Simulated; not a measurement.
**Which settings matter for the resistivity of CoPtO2 (R-3m)**

Wanted: the sensitivity of the electron–phonon results for CoPtO2 (R-3m) to each numerical setting, wrong inputs included. The first relaxation steps of the session are not shown, so no cell shown is the starting entry, unless a step says so.

Main program and level: unnamed code; DFT PBE, scalar-relativistic, plane waves, PAW.

**What experiment says.**

“Nearly-free electrons in a 5d delafossite oxide metal” (2015, arxiv:1510.02439) reports for PtCoO2, by four-probe a.c. transport (single crystal microstructured by focused ion beam): in-plane resistivity at 300 K (in-plane resistivity at room temperature) 2.1 μΩ cm.

## (1) The cell after earlier relaxation steps

It takes space group R-3m (No. 166, trigonal). Conventional cell: a = 2.853 Å, b = 2.853 Å, c = 17.921 Å, α = 90.00°, β = 90.00°, γ = 120.00°. Co has 6 O at 1.91 Å nearest. Pt has 2 O at 2.01 Å nearest. Nearest to O lie 3 Co at 1.91 Å and 1 Pt at 2.01 Å. Farther neighbours and most contacts between anions are not listed.

## (2) Tight relaxation

Residual forces and stress shift phonon frequencies, so the cell is relaxed again, with tight thresholds and the mesh and smearing of this input. Earlier relaxation steps are not shown.

input.yaml reads:

```yaml
crystal:
  lattice:
    - [1.4264128051, 0.823539817, 5.9737333687]
    - [-1.4264128051, 0.823539817, 5.9737333687]
    - [0.0, -1.647079634, 5.9737333687]
  atoms:
    - { symbol: Co, position: [0.5, 0.5, 0.5] }
    - { symbol: Pt, position: [0.0, 0.0, 0.0] }
    - { symbol: O, position: [0.8876363369, 0.8876363369, 0.8876363369] }
    - { symbol: O, position: [0.1123636631, 0.1123636631, 0.1123636631] }
kpoints:
  mp_grid: { grid: [12, 12, 12] }
hamiltonian:
  xc: pbe
scf:
  occupations: { method: methfessel_paxton, width: 0.2 }
output:
  forces: true
  stress: true
  eigenvalues: true
relax:
  adjacent_minimum: "off"
  f_tol: 0.001
  max_steps: 60
  cell: { stress_tol: 0.01 }
```

Started as:

```
dft run input.yaml --threads 8 --pin off --max-ram 16384MiB --backend cpu --events-out ev --progress --plain --runs-dir out
```

Numbers of over 12 decimals in the logs are rounded to 6 here.

What it wrote:

```text
[the first part of the log is left out]
  E_vpaw       = -843.249748  (= ΣTr[D̂ρ^β])
  E_aug_tail   = 0.005012  (compensation charges beyond the density's cutoff)
  E_ewald      = -5667.842258
  E_smearing   = -0.001764  (= −TS)
  E_closure    = -0.000000  (closes the sum)
  Σ components = -18782.420364   (vs F -18782.420364, Δ=0.00e0)
--- Forces (eV/Å), atoms counted from 1 ---
  atom   1  Co     0.00000000     0.00000000     0.00000000
  atom   2  Pt     0.00000000     0.00000000    -0.00000000
  atom   3  O     -0.00000000     0.00000000     0.00000273
  atom   4  O      0.00000000    -0.00000000    -0.00000273
  max |Σ_I F_I| component: 4.24e-22 eV/Å
--- Stress (GPa, compression-positive) ---
       -0.001965       0.000000      -0.000000
        0.000000      -0.001965       0.000000
       -0.000000       0.000000      -0.002366
  P = ⅓ Tr σ = -0.0021 GPa (-0.021 kbar)
--- Band table (eV; the first three rows and the last of 189) ---
  k-point 0: bands = ["-82.6352", "-79.6533", "-42.9400", "-42.9400", "-42.8986", "-37.2243", "-36.5400", "-36.5400", "-5.4247", "-3.5610", "6.5451", "9.1377", "9.6018", "9.6018", "11.5160", "12.7248", "12.7248", "12.9017", "12.9017", "14.1155", "14.1155", "14.4226", "14.4226", "14.5413", "17.8183", "17.8183", "18.6380", "21.4713", "24.7569"]
  k-point 1: bands = ["-82.6342", "-79.6528", "-42.9446", "-42.9411", "-42.8979", "-37.2223", "-36.5574", "-36.5443", "-5.3469", "-3.5550", "6.6464", "9.3246", "9.3786", "9.6392", "11.7081", "12.2996", "12.4923", "12.8209", "13.0818", "14.0276", "14.1453", "14.4054", "14.5619", "14.5805", "17.6603", "17.7556", "18.7548", "21.8781", "24.9469"]
  k-point 2: bands = ["-82.6317", "-79.6516", "-42.9571", "-42.9441", "-42.8959", "-37.2166", "-36.6048", "-36.5562", "-5.1263", "-3.5410", "6.9203", "8.9418", "9.7422", "9.7942", "11.4383", "11.9839", "12.0514", "12.6474", "13.5456", "13.6497", "14.1427", "14.4338", "14.7250", "14.8747", "17.3194", "17.5976", "19.0028", "22.8728", "25.4805"]
  k-point 188: bands = ["-82.6352", "-79.6532", "-42.9400", "-42.9400", "-42.8985", "-37.2243", "-36.5400", "-36.5400", "-5.1934", "-3.9242", "8.1400", "8.8143", "9.5472", "9.7400", "9.7400", "12.0591", "12.0591", "12.9100", "12.9100", "14.2059", "14.2059", "15.1536", "15.2398", "15.2398", "17.4098", "17.4098", "19.8810", "20.4170", "24.5995"]
--- Relaxed structure (4 steps of the walk, 4 accepted, 2 SCFs on fresh bases) ---
  F+E_penalty+E_count = -18782.42036414 eV   max|allowed force component| = 2.728e-6 eV/Å   (the final SCF, on the basis selected at the relaxed cell)
  cell:  # Å, volume = 42.1081 Å³
    - [1.426661, 0.823683, 5.972194]
    - [-1.426661, 0.823683, 5.972194]
    - [0, -1.647366, 5.972194]
  atoms:
    - { symbol: Co, position: [0.500000, 0.500000, 0.500000] }
    - { symbol: Pt, position: [0, 0, 0] }
    - { symbol: O, position: [0.887631, 0.887631, 0.887631] }
    - { symbol: O, position: [0.112369, 0.112369, 0.112369] }
```

Elapsed: 7.7 s, on 8 threads of Arm Neoverse V2, shared host; peak memory 0.56 GiB.

This run has no spin polarisation although its electron count is odd.

Little changed from the start: no atom moved by 0.005 Å and no cell edge by 0.1 %.

This step gave:

```
pressure          : -0.002099 GPa
volume per atom   : 10.53 Å³
metallic on mesh  : yes
gap on the k-mesh : 0 eV
```

The largest force is now 2.7e-6 eV/Å and the largest stress component 0.0024 GPa, small enough for phonons.

## (3) Electron–phonon run: k mesh 10×10×10

The k mesh carries the ground state and the response; it alone departs from the middle rung (q 2×2×2, k 6×6×6, scattering 12×12×12, Methfessel–Paxton 0.2 eV or Gaussian 0.15 eV for a magnet, default cutoff).

input.yaml reads:

```yaml
crystal:
  lattice:
    - [1.4266605111, 0.8236828301, 5.9721940595]
    - [-1.4266605111, 0.8236828301, 5.9721940595]
    - [0.0, -1.6473656603, 5.9721940595]
  atoms:
    - { symbol: Co, position: [0.5, 0.5, 0.5] }
    - { symbol: Pt, position: [0.0, 0.0, 0.0] }
    - { symbol: O, position: [0.8876309623, 0.8876309623, 0.8876309623] }
    - { symbol: O, position: [0.1123690377, 0.1123690377, 0.1123690377] }
kpoints:
  mp_grid: { grid: [10, 10, 10] }
hamiltonian:
  xc: pbe
scf:
  occupations: { method: methfessel_paxton, width: 0.2 }
output:
  eigenvalues: true
phonons:
  method: dfpt
  qmesh: [2, 2, 2]
  temperatures: { t_max: 1000, t_step: 50 }
  qpath:
    path:
      - [[0.0, 0.0, 0.0], [0.5, 0.5, 0.5], [0.82065212, 0.17934788, 0.5]]
      - [[0.5, -0.17934788, 0.17934788], [0.5, 0.0, 0.0], [0.0, 0.0, 0.0], [0.33967394, -0.33967394, 0.0]]
      - [[0.66032606, 0.0, 0.33967394], [0.5, 0.0, 0.5], [0.0, 0.0, 0.0]]
    npoints: 10
  electrical_resistivity:
    mesh: [12, 12, 12]
    temperatures: [20.0, 50.0, 80.0, 100.0, 150.0, 200.0, 273.0, 300.0, 400.0, 500.0, 600.0, 800.0]
  superconductivity: { mesh: [12, 12, 12], eliashberg_equations: false }
  electron_occupations: "off"
```

What it wrote:

```text
[...]
Crystal: 4 atoms, lattice volume = 42.108 Å³
Basis set: ecut = 420 eV, 835 PW (Γ), exchange–correlation on 90×90×90 points (8 copies of the dense FFT grid, shifted against one another)
Bands: 29, of which v1, the nominal top of the filled ones, is band 24 counted from 1 (23 counted from 0)
Symmetry: 12 space group operations
k-points: 116 of 1000
[...]
SCF iter   1: F=—  HF=-18782.405604 eV  |F-HF|=—  |Δ(HF+E_count)|=         —  Δρ=4.16e-3  dr2=3.62e-3  ethr=1.77e-3  ⟨swp⟩=5.4  Hψ=12848  notcnv=0
[...]
SCF iter  11: F=-18782.406146 eV  HF=-18782.406146 eV  |F-HF|=7.28e-12  |Δ(HF+E_count)|=  2.18e-11  S|Δr|=    0.00e0  Δρ=1.19e-7  dr2=2.69e-12  ethr=1.00e-12  ⟨swp⟩=7.2  Hψ=14887  notcnv=0
SCF 1 converged in 11 iterations: F = -18782.406146 eV  dr2 = 2.69e-12
[...]
phonons: the bands overlap, so this run is a metal and interpolates without the dipole-dipole term. If the crystal is really an insulator or semiconductor, its LO-TO splitting is missing
NSCF: frozen V_eff on 116 k-points
[...]
DFPT response loops at q = (0, 0, 0) (fractional): preconditioner auto → Kerker (q_TF=auto, 2.779 Å⁻¹) (partly filled bands, converged f_vac=0.005); β = 1.00, the filter's whole step (`scf.mixing.beta` (0.50) is not read by the response loops under this deck's `scf.mixing.preconditioner`; to damp them name `kerker` or `kerker_dos`, under which they read `scf.mixing.beta`, and type it under 1.00, their step now; both keys bind the ground state too); Broyden in place of MSR1
[...]
SCF iter   1: F=—  HF=-18782.405604 eV  |F-HF|=—  |Δ(HF+E_count)|=         —  Δρ=4.16e-3  dr2=3.62e-3  ethr=1.77e-3  ⟨swp⟩=5.4  Hψ=12848  notcnv=0
[...]
SCF iter  11: F=-18782.406146 eV  HF=-18782.406146 eV  |F-HF|=7.28e-12  |Δ(HF+E_count)|=  2.18e-11  S|Δr|=    0.00e0  Δρ=1.19e-7  dr2=2.67e-12  ethr=1.00e-12  ⟨swp⟩=3.0  Hψ=7422  notcnv=0
SCF 2 converged in 11 iterations: F = -18782.406146 eV  dr2 = 2.67e-12
[...]
SCF converged after 11 iterations
Stability not checked: this state was not tested for a lower state beside it, because cold or Methfessel-Paxton smearing, or corrected tetrahedra, fill the levels in a way that the test cannot read (fill_not_monotonic; see scf.lower_state_search)
Free energy (F): -18782.406146 eV
[...]
Internal energy: -18782.401378 eV  (E = F + TS)
E sigma→0 (E₀):  -18782.404954 eV
Entropy (-TS):   -0.004769 eV (-1.192 meV/atom)
Fermi energy:    15.949833 eV
[...]
--- Band table (eV; the first three rows and the last of 116) ---
  k-point 0: bands = [... 20 lower, 14.0950, 14.4135, 14.4135, 14.5148, 17.7956, 17.7956, 18.6334, 21.4738, ... 1 higher]
  k-point 1: bands = [... 20 lower, 14.1369, 14.3870, 14.5753, 14.6014, 17.5766, 17.7066, 18.7959, 22.0444, ... 1 higher]
  k-point 2: bands = [... 20 lower, 14.1345, 14.4108, 14.7672, 14.9687, 17.1623, 17.5010, 19.0896, 23.3499, ... 1 higher]
  k-point 115: bands = [... 20 lower, 14.1746, 15.1253, 15.2400, 15.2400, 17.3841, 17.3841, 19.8787, 20.4167, ... 1 higher]
--- Phonons (Γ-DFPT): 6 representative perturbations + reference (Σ response iterations 28) ---
  ASR residual: 7.971e-5 → 0.000e0 eV/Å²; symmetrization residual: 7.021e-7 eV/Å²
  ASR residual per site (eV/Å²): 3.73e-5 7.97e-5 1.95e-5 1.95e-5
  Γ frequencies (cm⁻¹): 0.00 0.00 0.00 155.87 155.87 281.91 480.05 480.05 640.24 640.24 667.24 673.72
--- Phonons (arbitrary-q DFPT): 4 irreducible q on the 2×2×2 mesh ---
  q = [0.0000, 0.0000, 0.0000] (star 1, of the zone-centre solve; hermiticity 5.20e-8, symmetrization 2.77e-11): -0.00 0.00 0.00 155.87 155.87 281.91 480.05 480.05 640.24 640.24 667.24 673.72
  q = [0.0000, 0.0000, -0.5000] (star 3, 9 solved perturbations on 282 of 1000 k-point pairs; hermiticity 1.36e-8, symmetrization 9.71e-14): 110.94 159.32 161.94 273.73 297.83 413.52 507.79 529.31 556.34 571.99 617.40 670.02
  q = [0.0000, -0.5000, -0.5000] (star 3, 6 solved perturbations in 2358 linear systems a pass and spin channel, the states on 504 of 1000 k-point pairs; hermiticity 2.56e-8, symmetrization 4.13e-10): 107.36 147.36 164.73 280.85 312.14 415.24 468.74 524.98 572.70 613.42 619.56 677.23
[...]
sum rule: each row above includes the acoustic sum rule's correction from the zone centre's row sums; it moved no ω² by more than (0.58 cm⁻¹)²
  mesh force constants: q→R imaginary residual 2.92e-17; ASR residual 7.971e-5 → 0.000e0 eV/Å²; symmetrization residual 1.776e-14 eV/Å²
  interpolated dispersion: 73 rows × 12 modes
  density of states and harmonic sums: on the 26×26×26 q-mesh, interpolated from the force constants of a 2×2×2 supercell (no non-analytic term)
  largest difference from the sums on the solved wave vectors: F 5.80e-2 eV, S 9.03e-5 and C_V 3.23e-5 eV/K
  zero-point energy: 0.295605 eV/cell   skipped modes (ω ≤ 0): 3   left out of the sums: 1.42e-5 of the cell's modes: C_V's classical limit lies that fraction below 3 k_B per atom; for a crystal, a wire or a layer, F and S can be off by more, and a phonons.interpolated_qmesh denser along its periods is the remedy for the sampling
--- Electrical resistivity: potentials and phonons of a 2×2×2 supercell ---
  scattering by harmonic phonons alone, with no dipole-dipole term; scattering by other electrons, impurities, surfaces and spin disorder is left out, and so is spin–orbit coupling
  the resistivity is that of a variational response, whose dependence on the energy is improved iteratively
  at the Fermi level of each mesh (of a tensor a third of its trace):
           mesh   spin    states/(eV spin)  plasma energy (eV)         λ      λ_tr    ħω_log (meV)
       12×12×12                     0.2796              4.3736    0.0715    0.0734          16.559
          6×6×6                    10.7630              2.0033    0.2024    3.1546          30.293
          3×3×3                     0.8083              3.7584    0.1999    0.2654          23.524
  resistivity on the deck's mesh, µΩ·cm:
     T (K)       trace/3  mesh converged            xx            yy            zz    lowest order   relaxation time
     20.00     4.3942e-2              no     1.3808e-3     1.3808e-3     1.2907e-1       1.6360e-1         4.5953e-2
     50.00      2.5906e0              no     1.6074e-1     1.6074e-1      7.4504e0        5.1805e0          2.6125e0
     80.00      8.8646e0              no     5.5766e-1     5.5766e-1      2.5479e1        1.4979e1          8.9179e0
    100.00      1.3916e1              no     8.4944e-1     8.4943e-1      4.0049e1        2.2339e1          1.3994e1
    150.00      2.7389e1              no      1.5659e0      1.5659e0      7.9034e1        4.0793e1          2.7512e1
    200.00      4.0923e1              no      2.2650e0      2.2650e0      1.1824e2        5.7868e1          4.1041e1
    273.00      5.9020e1              no      3.2600e0      3.2600e0      1.7054e2        7.9401e1          5.9048e1
    300.00      6.4950e1              no      3.6218e0      3.6218e0      1.8761e2        8.6493e1          6.4928e1
    400.00      8.3374e1              no      4.9593e0      4.9592e0      2.4020e2        1.1006e2          8.3087e1
    500.00      9.7711e1              no      6.3743e0      6.3743e0      2.8038e2        1.3126e2          9.7082e1
    600.00      1.0879e2              no      7.7665e0      7.7665e0      3.1085e2        1.5219e2          1.0782e2
    800.00      1.2756e2              no      1.0778e1      1.0778e1      3.6112e2        1.9135e2          1.2592e2
  mean free path at 20 K (of a tensor a third of its trace): 124844 nm by what each carries, 82219 by the Fermi surface alone
  Hall coefficient in a weak field at 20 K (a third of the trace): 7.157e-9 m³/C (how far it moves between the two finest meshes is not known); by each state's relaxation time: 7.791e-9 m³/C; by a constant relaxation time: (none: it, or that of a finer mesh, parts from a neighbouring mesh's by over half of the finer one's)
[...]
the resistivity times a path that all electrons share, by the Fermi surface of the deck's mesh alone (a third of the trace): 2.327e-14 Ω·m²
  not converged in the mesh (λ; λ_tr; the resistivity at 20 K by 119.51 %; the resistivity at 50 K by 147.85 %; the resistivity at 80 K by 238.18 %; the resistivity at 100 K by 282.37 %; the resistivity at 150 K by 316.28 %; the resistivity at 200 K by 318.90 %; the resistivity at 273 K by 321.66 %; the resistivity at 300 K by 315.43 %; the resistivity at 400 K by 299.88 %; the resistivity at 500 K by 306.60 %; the r [...]
  vibrations of 8 cells: unjudged by the run; compare a larger repeat
  the changes of the potential over all sites missed a rigid shift's by 0.00 % (the site terms' by 0.00 %)
  between the force constants' wavevectors the phonons are obtained by Fourier interpolation alone: phonons.electron_occupations is off
--- Superconductivity: potentials and phonons of a 2×2×2 supercell ---
  pairing by harmonic phonons, in the closed forms alone; spin fluctuations are left out, and so is spin–orbit coupling
           mesh         λ    ħω_log (meV)  μ* declared at (meV)
       12×12×12    0.0715          16.559               22.932
          6×6×6    0.2024          30.293               49.909
          3×3×3    0.1999          23.524               37.268
  λ by the species' shares of the modes' patterns: Co 0.0036, Pt 0.0634, O 0.0045
  transition temperature on the deck's mesh (K), isotropic and anisotropic, restricted to the Fermi surface (FSR) and over the full bandwidth (FBW), and the last with the density of states resolved in a narrower window:
        μ*   McMillan   Allen–Dynes      iso. FSR      iso. FBW    aniso. FSR    aniso. FBW  narrow window
      0.08          -             -             -             -             -             -              -
      0.10          -             -             -             -             -             -              -
      0.12          -             -             -             -             -             -              -
      0.13          -             -             -             -             -             -              -
      0.14          -             -             -             -             -             -              -
      0.16          -             -             -             -             -             -              -
      0.20          -             -             -             -             -             -              -
  not judged without the Eliashberg equations: between neighbouring meshes, the two finest first, λ moves by 183.15 % and 1.25 %
  vibrations of 8 cells: unjudged by the run; compare a larger repeat
[...]
```

It took 6.1 min on 8 threads; peak memory 2 GiB; 47 min of CPU time.

In the SCF lines HF is the Harris–Foulkes energy and dr2 the Hartree energy of the density residual, in eV; the loop may stop once dr2 is under the threshold and the program's other checks hold. Hψ counts applications of the Hamiltonian.

This step gave:

* zero point energy: 0.2956 eV/cell
* share of imaginary modes in the plain interpolation between solved wavevectors: 0
* highest frequency, solved or plainly interpolated: 677.2 cm⁻¹
* Debye temperature (second moment): 830 K
* resistivity at 300 K: 64.95 μΩ cm, mean of the axes
* coupling constant λ: 0.07149
* density of states at the Fermi level: 0.2796 states/eV a spin and cell
* log mean phonon energy ħω_log: 16.56 meV
* transport coupling constant λ_tr: 0.08591, 0.08591, 0.04838 (xx, yy, zz)
* Drude plasma energy: 5.346, 5.346, 0.4638 eV (xx, yy, zz)
* resistivity times mean free path: 13.44, 13.44, 671.2 × 10⁻¹⁶ Ω m² (xx, yy, zz)
* second-moment phonon energy ħω₂: 22.93 meV

Solved on the 2×2×2 mesh alone; all other wavevectors are interpolated. The phonon branches at the labelled points (cm⁻¹):

| point | branch 1 | branch 2 | branch 3 | branch 4 | branch 9 | branch 10 | branch 11 | branch 12 |
| --- | --- | --- | --- | --- | --- | --- | --- | --- |
| Γ | 0 | 0 | 0 | 156 | 640 | 640 | 667 | 674 |
| halfway | 40 | 40 | 97 | 134 | 625 | 625 | 665 | 673 |
| T | 84 | 84 | 87 | 87 | 605 | 605 | 663 | 673 |
| halfway | 103 | 126 | 156 | 210 | 585 | 594 | 642 | 667 |
| H2 | 139 | 140 | 167 | 308 | 556 | 585 | 639 | 646 |
| jump to H0 | 139 | 140 | 167 | 308 | 556 | 585 | 639 | 646 |
| halfway | 122 | 154 | 163 | 301 | 552 | 572 | 627 | 658 |
| L | 111 | 159 | 162 | 274 | 556 | 572 | 617 | 670 |
| halfway | 88 | 107 | 125 | 208 | 607 | 613 | 642 | 672 |
| Γ | 0 | 0 | 0 | 156 | 640 | 640 | 667 | 674 |
| halfway | 100 | 120 | 132 | 237 | 599 | 610 | 637 | 668 |
| S0 | 138 | 140 | 167 | 308 | 554 | 584 | 640 | 644 |
| jump to S2 | 138 | 140 | 167 | 308 | 554 | 584 | 640 | 644 |
| halfway | 120 | 146 | 166 | 311 | 565 | 602 | 628 | 667 |
| F | 107 | 147 | 165 | 281 | 573 | 613 | 620 | 677 |
| halfway | 91 | 110 | 129 | 205 | 603 | 621 | 641 | 671 |
| Γ | 0 | 0 | 0 | 156 | 640 | 640 | 667 | 674 |

The Eliashberg function α²F has structure finer than the step of the table below, so its rows give means over 2.5 meV, whole bins alone (the curve runs from 0.328 to 83.6 meV). Peaks (meV: height): α²F 14.76: 0.104, 18.04: 0.0995, 82.98: 0.0291; α²F tr 14.76: 0.129, 18.04: 0.063, 82.98: 0.0319.

Eliashberg function α²F against phonon energy; means over each step:

| phonon energy (meV) | α²F | α²F tr |
| --- | --- | --- |
| 2.5 | 4.8e-5 | 1.9e-5 |
| 5.0 | 2.6e-4 | 2.2e-4 |
| 7.5 | 0.00118 | 0.00114 |
| 10.0 | 0.00633 | 0.00742 |
| 12.5 | 0.0333 | 0.0387 |
| 15.0 | 0.0855 | 0.0957 |
| 17.5 | 0.0580 | 0.0401 |
| 20.0 | 0.0123 | 0.0108 |
| 22.5 | 4.4e-4 | 5.0e-4 |
| 25.0 | 4.1e-4 | 5.5e-4 |
| 27.5 | 5.2e-4 | 7.0e-4 |
| 30.0 | 6.9e-4 | 9.2e-4 |
| 32.5 | 0.00322 | 0.00378 |
| 35.0 | 0.00530 | 0.00610 |
| 37.5 | 0.00474 | 0.00643 |
| 40.0 | 0.00114 | 0.00135 |
| 42.5 | 7.4e-4 | 8.2e-4 |
| 45.0 | 7.8e-4 | 7.9e-4 |
| 47.5 | 0.00159 | 0.00193 |
| 50.0 | 0.00157 | 0.00199 |
| 52.5 | 3.4e-5 | 6.7e-5 |
| 55.0 | 0 | 0 |
| 57.5 | 1.6e-5 | 3.1e-5 |
| 60.0 | 0.00120 | 0.00125 |
| 62.5 | 0.00290 | 0.00385 |
| 65.0 | 0.00372 | 0.00470 |
| 67.5 | 0.00167 | 0.00198 |
| 70.0 | 0.00353 | 0.00505 |
| 72.5 | 0.00327 | 0.00415 |
| 75.0 | 0.00398 | 0.00497 |
| 77.5 | 0.00786 | 0.00951 |
| 80.0 | 0.00472 | 0.00519 |

Resistivity, by row:

| T (K) | ρ_xx (μΩ cm) | ρ_yy | ρ_zz | ρ by Ziman's lowest order, mean | ρ by relaxation times, mean | within 2 % of the coarser mesh |
| --- | --- | --- | --- | --- | --- | --- |
| 20 | 0.001381 | 0.001381 | 0.1291 | 0.1636 | 0.04595 | no |
| 50 | 0.1607 | 0.1607 | 7.45 | 5.18 | 2.613 | no |
| 80 | 0.5577 | 0.5577 | 25.48 | 14.98 | 8.918 | no |
| 100 | 0.8494 | 0.8494 | 40.05 | 22.34 | 13.99 | no |
| 150 | 1.566 | 1.566 | 79.03 | 40.79 | 27.51 | no |
| 200 | 2.265 | 2.265 | 118.2 | 57.87 | 41.04 | no |
| 273 | 3.26 | 3.26 | 170.5 | 79.4 | 59.05 | no |
| 300 | 3.622 | 3.622 | 187.6 | 86.49 | 64.93 | no |
| 400 | 4.959 | 4.959 | 240.2 | 110.1 | 83.09 | no |
| 500 | 6.374 | 6.374 | 280.4 | 131.3 | 97.08 | no |
| 600 | 7.767 | 7.767 | 310.8 | 152.2 | 107.8 | no |
| 800 | 10.78 | 10.78 | 361.1 | 191.4 | 125.9 | no |

(Continued in part 2 of 7.)

[Logs are printed without paths, hosts, clocks, repeated set-up lines and the standing remarks that a program may print on its own settings, such as how far it seeks lower states.]

[Hosts, paths, dates, database ids (printed as entryN), source tags and the programs' standing remarks are cut or masked in the printed files.]
